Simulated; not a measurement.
# The (110) face of bcc W (6-atom slab): surface electronic structure

Wanted: the bands by layer, the work function or ionisation potential, and valence spectra of the (110) face of bcc W (6-atom slab). Spin–orbit coupling is left out of the bands unless a step names it.

What experiments report for this system:
- Work function, clean W(110), literature thermionic value: 5.25 eV (thermionic emission (literature); single crystal used for calibration; Literature thermionic value used here to calibrate the spectrometer). Quoted in “Viable thermionic emission from graphene-covered metals”, 2012, arxiv:1204.5260.
- Band energy, binding energy below Fermi level of the linear surface-band crossing at kx = 0.80 A^-1, ky = 0 (a figure caption prints 0.84 eV instead): 0.96 eV (spin-resolved time-of-flight momentum microscopy (ARPES); clean W(110) single-crystal surface; Paper is inconsistent: a figure caption reportedly prints 0.84 eV for this crossing; described as an anomalous surface resonance.). “Spin texture of time-reversal symmetry invariant surface states on W(110)”, 2016, pmc:4942615.
- Relaxation, clean W(110), change of second interlayer spacing d23: 0 % (earlier experiment quoted in table; clean W(110) surface; quoted from earlier experiment, printed as 0 without uncertainty; caption gives percentage of the bulk lattice constant). Quoted in “Strain relaxation in small adsorbate islands: O on W(110)”, 2008, arxiv:0804.3953.

Program: an electronic-structure code. Level of theory: DFT, PBE, plane-wave PAW, default files, scalar-relativistic. Results are calculated unless marked as measured.

### 1. The starting structure

It takes space group Im-3m (No. 229, cubic). The conventional cell has a = 3.165 Å, b = 3.165 Å, c = 3.165 Å, α = 90.00°, β = 90.00°, γ = 90.00°. Nearest to W lie 8 W at 2.74 Å.

### 2. The crystal that the slab is cut from

The crystal itself, as given and without relaxation, is the reference for what the surface changes.

The input, input.yaml:

```yaml
crystal:
  lattice:
    - [-1.582345, 1.582345, 1.582345]
    - [1.582345, -1.582345, 1.582345]
    - [1.582345, 1.582345, -1.582345]
  atoms:
    - { symbol: W, position: [0.0, 0.0, 0.0] }
kpoints:
  mp_grid: { grid: [18, 18, 18] }
scf:
  occupations: { method: fermi_dirac, width: 0.05 }
  n_extra_bands: 12
hamiltonian:
  xc: pbe
  pseudopotentials: { kind: paw }
output:
  forces: true
  stress: true
  efg: { contact_densities: true }
  dos:
    projected: true
    de: 0.05
    e_range: [-30, 12]
    nscf_kmesh: { grid: [24, 24, 24] }
```

Launch:

```console
$ dft run input.yaml --threads 2 --pin off --max-ram 6144MiB --backend cpu --events-out ev --progress --plain --runs-dir out
```

Numbers of over 12 decimals in the logs are rounded to 6 here.

The log of the run:

```text
scf.n_extra_bands = 12 over 7 filled bands (N_el = 14.0): the run solves 19 bands
W: output.efg is read without spin–orbit coupling, which moves field gradients at and beside such atoms by some per cent and up to a factor of two; PAW files take it under magnetization.noncollinear and magnetization.spin_orbit
Engine: dft, aarch64-unknown-linux-gnu
Pseudopotentials: kind: paw
Pseudopotential: W, paw, valence charge 14, recommended cutoff 420 eV (normal), W.paw
Functional definition: PBE
  parameter kappa = 0.804
  parameter beta = 0.066725
  exchange = pbe_x(kappa = kappa, mu = beta*pi^2/3)
  correlation = pbe_c(beta = beta)
Crystal: 1 atoms, lattice volume = 15.848 Å³
Basis set: ecut = 420 eV, 321 PW (Γ), exchange–correlation on 40×40×40 points (8 copies of the dense FFT grid, shifted against one another)
Bands: 19, of which v1, the nominal top of the filled ones, is band 7 counted from 1 (6 counted from 0)
Symmetry: 48 space group operations
Space group: Im-3m (ITA 229), of the structure as read, at distance tolerance 2.5e-5 Å
k-points: 195 of 5832
Non-local potential: W, projectors of the file, l = 0: 3, l = 1: 2, l = 2: 2, l = 3: 1
PAW form: soft (Blöchl's): semilocal exchange-correlation on the pseudo side does not see the compensation charge
PAW one-centre angular grid: W, 590 points (default); XC on 64 Gauss nodes
Initial density: superposition of atomic densities (neutral atoms: chi_scale 0, normalization atom), corrected by the library's trained network
Initial wavefunctions: pseudopotential atomic-orbital guess
Functional: x = pbe(κ = 0.804, μ = 0.219515), c = pbe(β = 0.066725)
SCF iter   1: F=—  HF=-10384.816139 eV  |F-HF|=—  |Δ(HF+E_count)|=         —  Δρ=1.87e-3  dr2=3.13e-4  ethr=1.77e-3  ⟨swp⟩=5.5  Hψ=17460  notcnv=0  defer=570
preconditioner: auto → none  [metal: Δε(μ)=0.019 eV  Ē_g=22.065 eV  σ=0.050 eV  W_gap=0.09  n_scr=0 (ndim 8)  ℏωp=22.8 eV  f_vac=0.000  D(μ)=0.66/eV (n_scr^D=0)]
SCF iter   2: F=—  HF=-10384.815744 eV  |F-HF|=—  |Δ(HF+E_count)|=   3.94e-4  Δρ=7.95e-4  dr2=2.70e-5  ethr=2.24e-6  ⟨swp⟩=2.0  Hψ=6372  notcnv=0  defer=730
SCF iter   3: F=—  HF=-10384.815764 eV  |F-HF|=—  |Δ(HF+E_count)|=   1.95e-5  Δρ=4.27e-4  dr2=6.35e-6  ethr=1.93e-7  ⟨swp⟩=1.1  Hψ=2750  notcnv=0  defer=730
SCF iter   4: F=—  HF=-10384.815774 eV  |F-HF|=—  |Δ(HF+E_count)|=   9.95e-6  Δρ=3.89e-5  dr2=1.99e-7  ethr=4.53e-8  ⟨swp⟩=2.1  Hψ=3260  notcnv=0  defer=730
iter 5 did not close the SCF: its close was put off for the readings that it lacked (scf_convergence_deferred on its scf_iter line)
SCF iter   5: F=-10384.815774 eV  HF=-10384.815774 eV  |F-HF|=2.02e-8  |Δ(HF+E_count)|=   6.04e-8  Δρ=1.75e-5  dr2=3.83e-8  ethr=1.42e-9  ⟨swp⟩=1.1  Hψ=2727  notcnv=0  defer=730
SCF iter   6: F=-10384.815774 eV  HF=-10384.815774 eV  |F-HF|=1.33e-10  |Δ(HF+E_count)|=   1.28e-8  Δρ=1.22e-6  dr2=2.02e-10  ethr=2.74e-10  ⟨swp⟩=6.8  Hψ=16195  notcnv=0
SCF 1 converged in 6 iterations: F = -10384.815774 eV  dr2 = 2.02e-10
  greatest PAW one-centre occupation: 1.000 electrons in one spin orbital (limit 2), on the W atom at site 0 (counted from 0), in its partial waves of l = 0
NSCF: frozen V_eff on 413 k-points
SCF converged after 6 iterations
Free energy (F): -10384.815774 eV
Harris-Foulkes:  -10384.815774 eV  (|F-HF|=1.33e-10)
Internal energy: -10384.810578 eV  (E = F + TS)
E sigma→0 (E₀):  -10384.813176 eV
Entropy (-TS):   -0.005196 eV (-5.196 meV/atom)
Fermi energy:    22.627025 eV
--- Per-component energies (eV) ---
  E_band       = -81.239346
  E_kinetic    = 450.430546
  E_local      = -598.416234  (includes V_loc(G=0)·N_el)
  E_nonlocal   = 0.362702
  E_hartree    = 215.200378
  E_xc         = -267.147812
  E_vxc        = -239.064532  (∫ρ·V_xc dr)
  E_paw        = -8562.471422  (= ΣΔE_a)
  E_vpaw       = -124.952889  (= ΣTr[D̂ρ^β])
  E_aug_tail   = -0.000058  (compensation charges beyond the density's cutoff)
  E_ewald      = -1622.768677
  E_smearing   = -0.005196  (= −TS)
  E_closure    = -0.000000  (closes the sum)
  Σ components = -10384.815774   (vs F -10384.815774, Δ=0.00e0)
--- Forces (eV/Å), atoms counted from 1 ---
  atom   1  W     -0.00000000     0.00000000     0.00000000
  max |Σ_I F_I| component: 1.48e-31 eV/Å
--- Stress (GPa, compression-positive) ---
        5.668744      -0.000000      -0.000000
        0.000000       5.668744       0.000000
       -0.000000      -0.000000       5.668744
  P = ⅓ Tr σ = 5.6687 GPa (56.687 kbar)
--- PAW observables at the nuclei: V_zz in 10²¹ V/m², potentials from the cell's mean, atoms counted from 1 ---
  atom   1  W  V_zz =    +0.000000   η = 0.0000   by run symmetry: forbidden
            electrostatic potential = -14821.580298 V   contact ρ = 8822103.781402 e/Å³
--- Band table (eV; the first three rows and the last of 195) ---
  k-point 0: bands = [... 3 lower, -15.0729, 12.9978, 21.3915, 21.3915, 21.3915, 24.8820, 24.8820, 37.1412, ... 8 higher]
  k-point 1: bands = [... 3 lower, -15.0731, 13.1479, 21.3002, 21.3719, 21.5367, 24.7340, 24.8833, 37.2692, ... 8 higher]
  k-point 2: bands = [... 3 lower, -15.0737, 13.5814, 21.0479, 21.2855, 21.9672, 24.4171, 24.8945, 37.5909, ... 8 higher]
  k-point 194: bands = [... 3 lower, -15.9782, 16.7887, 16.7887, 27.7926, 27.7926, 27.7926, 30.8775, 30.8775, ... 8 higher]
```

Run time: 5 s. Hardware: 2 threads of Arm Neoverse V1, shared host; peak memory 0.4 GiB.

This step gave:

```yaml
free_energy: -10384.8158 eV
energy_at_zero_smearing: -10384.8132 eV
smearing_term_ts: 0.005196 eV
fermi_energy: 22.63 eV
symmetry_operations: 48
pressure: 5.669 GPa
zero_of_energy: Fermi level
share_of_occupied_states_in_no_projected_shell: 0.0247 of the occupied states in the window
dos_at_the_fermi_level: 0.4046 states/eV/cell
```

Maxima picked by a test of local sharpness, so broad peaks and shoulders can be missing; peaks within 0.45 eV of a curve's cut are left out. Valence peaks, by row:

| photon energy (eV) | binding energy (eV) | height (% of the maximum within 13 eV) | main shell | its share (%) |
| --- | --- | --- | --- | --- |
| 21.2 | 4.75 | 53.99 | W 5d | 99.73 |
| 21.2 | 3.25 | 100 | W 5d | 99.76 |
| 21.2 | 2.05 | 94.88 | W 5d | 99.44 |
| 150 | 4.75 | 58.28 | W 5d | 91.48 |
| 150 | 3.25 | 100 | W 5d | 98.77 |
| 150 | 2.05 | 98.76 | W 5d | 94.58 |
| 400 | 4.75 | 57.99 | W 5d | 91.9 |
| 400 | 3.25 | 100 | W 5d | 98.73 |
| 400 | 2.05 | 98.63 | W 5d | 94.66 |
| 1487 | 4.75 | 55.59 | W 5d | 96.53 |
| 1487 | 3.25 | 100 | W 5d | 99.42 |
| 1487 | 2.05 | 96.29 | W 5d | 97.64 |
| 5415 | 4.75 | 58.04 | W 5d | 91.67 |
| 5415 | 3.25 | 100 | W 5d | 98.57 |
| 5415 | 2.05 | 98.86 | W 5d | 94.29 |

Recipe: projected DOS times atomic cross section and asymmetry factor (linear light, 0° from the polarisation), occupied states only, Fermi edge at 20 K, a Lorentzian width of 0.1 eV growing by 0.08 eV per eV of binding energy, and a resolution of 0.2 eV. Curves are cut 10 eV under the photon energy, above any shell that the free atom's threshold puts out of reach, or at the lower edge of the window: 11.2 eV at 21.2 eV, 11.2 eV at 150 eV, 11.2 eV at 400 eV, 11.2 eV at 1486.7 eV and 11.2 eV at 5414.7 eV. Matrix elements of the solid and inelastic losses aren't modelled, nor non-dipole terms, which matter above 3 keV.

Share of each shell in the spectrum's area (%), by photon energy:

| shell | 21.2 eV | 150 eV | 400 eV | 1486.7 eV | 5414.7 eV |
| --- | --- | --- | --- | --- | --- |
| W 6s | 0.1 | 8.8 | 8.2 | 3.5 | 8.3 |
| W 5d | 99.5 | 91.0 | 91.3 | 96.2 | 91.0 |

Cross sections used, in Mb an electron:

```
shell  21.2 eV  150 eV  400 eV  1486.7 eV  5414.7 eV
 W 6s    0.033  0.0060  0.0018     2.4e-4     2.6e-5
 W 5d      5.5   0.012  0.0069     0.0015     6.4e-5
```

At this lattice the functional leaves a pressure of 5.7 GPa, which widens the bands against the functional's own equilibrium. At the Fermi level the DOS is 0.40 states/eV a cell, and on the broadened curves W 5d holds 86 % of the total there.

### 3. Relaxation

System of this step: W. The cell holds 6 atoms: 6 W. Its edges and angles: a = 2.741 Å, b = 4.476 Å, c = 24.189 Å, α = 90.0°, β = 90.0°, γ = 144.7°. It derives from W. How the cell was made: stoichiometric; both faces alike. Regions: L1, 1 atom (1 W); L2, 1 atom (1 W); L3, 1 atom (1 W); mid, 1 atom (1 W); rest, 2 atoms (2 W). Vacuum lies along c.

The cut or typed positions aren't at rest, and spectra shift with geometry, so the relaxation comes first. 2 atoms are held to stand for the bulk.

The input, input.yaml:

```yaml
crystal:
  lattice:
    - [2.7407019351, 0.0, 0.0]
    - [-3.6542692468, 2.5839585647, 0.0]
    - [0.0, 0.0, 24.1888687968]
  atoms:
    - { symbol: W, position: [1.0, 1.0, 0.731281357] }
    - { symbol: W, position: [1.0, 0.5, 0.638768814] }
    - { symbol: W, position: [1.0, 1.0, 0.546256271] }
    - { symbol: W, position: [1.0, 0.5, 0.453743729] }
    - { symbol: W, position: [1.0, 1.0, 0.361231186] }
    - { symbol: W, position: [1.0, 0.5, 0.268718643] }
kpoints:
  mp_grid: { grid: [18, 18, 1] }
scf:
  occupations: { method: fermi_dirac, width: 0.05 }
  n_extra_bands: 8
hamiltonian:
  xc: pbe
  pseudopotentials: { kind: paw }
output:
  forces: true
  write_potential: true
  volumetric_format: []
relax:
  f_tol: 0.03
  max_steps: 45
  constraints: [{ sites: [2, 3] }]
```

The log of the run:

```text
[...]
Crystal: 6 atoms, lattice volume = 171.302 Å³
Basis set: ecut = 420 eV, 3419 PW (Γ), exchange–correlation on 40×60×324 points (8 copies of the dense FFT grid, shifted against one another)
Bands: 50, of which v1, the nominal top of the filled ones, is band 42 counted from 1 (41 counted from 0)
Symmetry: 8 space group operations
[...]
k-points: 91 of 324
[...]
SCF iter   1: F=—  HF=-62306.056387 eV  |F-HF|=—  |Δ(HF+E_count)|=         —  Δρ=6.68e-3  dr2=5.76e-1  ethr=1.77e-3  ⟨swp⟩=8.2  Hψ=20597  notcnv=0  defer=2
[...]
SCF iter   6: F=-62306.030454 eV  HF=-62306.030454 eV  |F-HF|=2.76e-8  |Δ(HF+E_count)|=   3.73e-6  Δρ=1.74e-5  dr2=8.16e-7  ethr=1.20e-8  ⟨swp⟩=12.5  Hψ=44763  notcnv=0
SCF 1 converged in 6 iterations: F = -62306.030454 eV  dr2 = 8.16e-7
[...]
relax step   1: F+E_penalty+E_count = -62306.03045428 eV  Δ(F+E_penalty+E_count) = +0.000e0 eV  max|allowed force component| = 7.210e-1 eV/Å  Δτ_max = 0.0000 Å  (6 SCF iters, dr2 threshold 2.25e-5 eV, accepted)
[...]
iter 1 solved again at ethr=1.31e-3 eV; its pass at ethr=3.10e-3 eV (dr2=1.10e0 eV) is discarded
[...]
SCF iter   6: F=-62305.900676 eV  HF=-62305.900677 eV  |F-HF|=1.21e-6  |Δ(HF+E_count)|=   1.73e-5  Δρ=4.55e-5  dr2=5.11e-6  ethr=3.87e-8  ⟨swp⟩=15.6  Hψ=49776  notcnv=0
SCF 2 converged in 6 iterations: F = -62305.900676 eV  dr2 = 5.11e-6
[...]
relax step   2: F+E_penalty+E_count = -62305.90067560 eV  Δ(F+E_penalty+E_count) = +1.298e-1 eV  max|allowed force component| = 1.629e0 eV/Å  Δτ_max = 0.1000 Å  (6 SCF iters, dr2 threshold 3.25e-5 eV, rejected (line search))
[...]
SCF iter   8: F=-62306.063302 eV  HF=-62306.063302 eV  |F-HF|=8.51e-9  |Δ(HF+E_count)|=   8.88e-8  Δρ=2.44e-6  dr2=2.17e-8  ethr=1.19e-10  ⟨swp⟩=12.7  Hψ=36509  notcnv=0
SCF 3 converged in 8 iterations: F = -62306.063302 eV  dr2 = 2.17e-8
relax step   3: F+E_penalty+E_count = -62306.06330218 eV  Δ(F+E_penalty+E_count) = -3.285e-2 eV  max|allowed force component| = 1.487e-1 eV/Å  Δτ_max = 0.0399 Å  (8 SCF iters, accepted)
[...]
relax step   4: F+E_penalty+E_count = -62306.06558102 eV  Δ(F+E_penalty+E_count) = -2.279e-3 eV  max|allowed force component| = 2.034e-2 eV/Å  Δτ_max = 0.0186 Å  (5 SCF iters, dr2 threshold 1.38e-6 eV, accepted)
[...]
SCF iter   4: F=-62306.065581 eV  HF=-62306.065581 eV  |F-HF|=3.74e-9  |Δ(HF+E_count)|=   2.52e-9  Δρ=1.91e-6  dr2=1.09e-8  ethr=1.19e-10  ⟨swp⟩=12.5  Hψ=35524  notcnv=0
SCF 5 converged in 4 iterations: F = -62306.065581 eV  dr2 = 1.09e-8
relax step   5: F+E_penalty+E_count = -62306.06558142 eV  Δ(F+E_penalty+E_count) = -3.916e-7 eV  max|allowed force component| = 1.990e-2 eV/Å  Δτ_max = 0.0000 Å  (4 SCF iters, accepted)
NSCF: frozen V_eff on 91 k-points
the band table was solved once a step of the walk had ended and its energy, with any forces and stress, was formed, with the checks that follow a solve (21977 applications of the Hamiltonian). They found nothing against the state; the energy, forces and stress were not computed again (output.eigenvalues in the input reference)
WARN: The output density's exchange-correlation potential varies sharply where the density is thin. Do not read a vacuum level from v_tot or v_xc, or from such a field of the output density. On a cell that repeats whose density bears no net charge and no dipole along the vacuum's axis use v_es (v_loc + v_h of the components); under efield.dipole_correction with no amplitude use v_es + v_field, which holds any externa [...]
SCF converged after 4 iterations
Free energy (F): -62306.065581 eV
[...]
Internal energy: -62306.030853 eV  (E = F + TS)
E sigma→0 (E₀):  -62306.048217 eV
Entropy (-TS):   -0.034728 eV (-5.788 meV/atom)
Fermi energy:    10.503308 eV
[...]
--- Forces (eV/Å), atoms counted from 1 ---
  atom   1  W      0.00000000     0.00000000     0.00128085
  atom   2  W      0.00000000     0.00000000    -0.01989560
  atom   3  W     -0.00000000     0.00000000     0.21024767
  atom   4  W      0.00000000     0.00000000    -0.21024767
  atom   5  W      0.00000000     0.00000000     0.01989560
  atom   6  W      0.00000000     0.00000000    -0.00128085
  max |Σ_I F_I| component: 8.67e-18 eV/Å
--- Band table (eV; the first three rows and the last of 91) ---
  k-point 0: bands = [... 38 lower, 9.2500, 9.2551, 9.3889, 9.5360, 10.2262, 10.5515, 11.1130, 11.4232, ... 4 higher]
  k-point 1: bands = [... 38 lower, 9.1480, 9.2107, 9.3610, 9.6446, 10.3418, 10.3908, 10.8961, 11.5412, ... 4 higher]
  k-point 2: bands = [... 38 lower, 9.0087, 9.0398, 9.6266, 9.7962, 10.0990, 10.3262, 10.7132, 11.7953, ... 4 higher]
  k-point 90: bands = [... 38 lower, 10.8221, 11.0923, 11.0964, 11.5523, 11.7033, 12.2280, 12.2468, 12.9741, ... 4 higher]
--- Relaxed structure (5 steps of the walk, 4 accepted, 0 SCFs on fresh bases) ---
  F+E_penalty+E_count = -62306.06558142 eV   max|allowed force component| = 1.990e-2 eV/Å
  atoms:
    - { symbol: W, position: [1.0, 1.000000, 0.730402] }
    - { symbol: W, position: [1.0, 0.500000, 0.640234] }
    - { symbol: W, position: [1.0, 1.000000, 0.546256] }
    - { symbol: W, position: [1.0, 0.500000, 0.453744] }
    - { symbol: W, position: [1.0, 1.000000, 0.359766] }
    - { symbol: W, position: [1.0, 0.500000, 0.269598] }
```

Run time: 2.1 min. Hardware: 2 threads; peak memory 0.85 GiB; 4.1 min of CPU time.

Relaxation path:

```
step  energy less that of the first step (eV)  largest force component (eV/Å)
   1                                   0.0000                          0.7210
   2                                   0.1298                          1.6293
   3                                  -0.0328                          0.1487
   4                                  -0.0351                          0.0203
   5                                  -0.0351                          0.0199
```

Relaxation step 2 was tried and not accepted.

The run keeps the 8 symmetry operations that it works with, so distortions that break them were not tested.

The atoms that moved most (Å):

```
atom     dx     dy      dz  length
  W5  0.000  0.000  -0.035   0.035
  W2  0.000  0.000   0.035   0.035
  W1  0.000  0.000  -0.021   0.021
  W6  0.000  0.000   0.021   0.021
```

This step gave:

```yaml
free_energy: -62306.0656 eV
energy_at_zero_smearing: -62306.0482 eV
smearing_term_ts: 0.03473 eV
fermi_energy: 10.50 eV
symmetry_operations: 8
work_function_upper_face: 4.832 eV
work_function_lower_face: 4.832 eV
```

The relaxation ends 5.9 meV an atom lower, with a largest force component of 0.020 eV/Å on the free atoms.

(Part 1 of 3 ends here.)

[Logs are printed without paths, hosts, clocks, repeated set-up lines and the standing remarks that a program may print on its own settings, such as how far it seeks lower states.]

[Hosts, paths, dates, database ids (printed as entryN), source tags and the programs' standing remarks are cut or masked in the printed files.]

[Maps of the electrostatic potential energy from the program leave out the sawtooth potential of an applied field or a dipole correction, so their vacuum need not be flat; work functions include it.]
